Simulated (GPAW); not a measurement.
An input for GPAW 26.7.0 (CdTe (F-43m)):

```python
import json
import numpy as np
from gpaw.mpi import world
from gpaw.response.g0w0 import G0W0

gw = G0W0('full.gpw',
    filename='gw',
    kpts=[0],
    bands=(7, 11),
    ecut=90,
    nbands=127,
    integrate_gamma='WS',
    ppa=True,
    xc='rALDA',
    fxc_mode='GWG')
gw.calculate()
res = {mode: {k: v for k, v in r.items() if k != 'sigma_eskwn'}
       for mode, r in gw.all_results.items()}

if world.rank == 0:
    with open('result.json', 'w') as f:
        json.dump(res, f, default=lambda x: x.tolist())
```

The database entry behind the starting cell differs from later determinations by our own check (an axis about 1.1 % short against later determinations), so it need not match the best structure at ambient conditions.

```sh
mpirun -n 4 gpaw python run.py
```

The stored states that it reads are on a 4×4×4 mesh. Symmetry: F-43m, No. 216, cubic system. The conventional cell has a = 6.410 Å, b = 6.410 Å, c = 6.410 Å, α = 90.00°, β = 90.00°, γ = 90.00°. Cd has 4 Te at 2.78 Å nearest. Nearest to Te lie 4 Cd at 2.78 Å. Farther neighbours and most contacts between anions are not listed.

Q: Estimate wall time and host memory on 4 MPI ranks of Intel Xeon Platinum 8488C (Sapphire Rapids), shared host.

It took 2 min; on shared hardware allow 60 s to 4 min. Peak host memory was 2.9 GiB.

The screening grows as filled bands × empty bands × pairs of k points, times the square of the screening basis for the matrix.

[Paths, hosts, dates, memory and timing lines, banners, echoed tables and standing remarks are left out of the program output.]

[Logs are printed without paths, hosts, clocks, repeated set-up lines and the standing remarks that a program may print on its own settings, such as how far it seeks lower states.]

[Runs of the session that timed out or met a known fault of the program may be left out.]

[Hosts, paths, dates, database ids (printed as entryN), source tags and the programs' standing remarks are cut or masked in the printed files.]
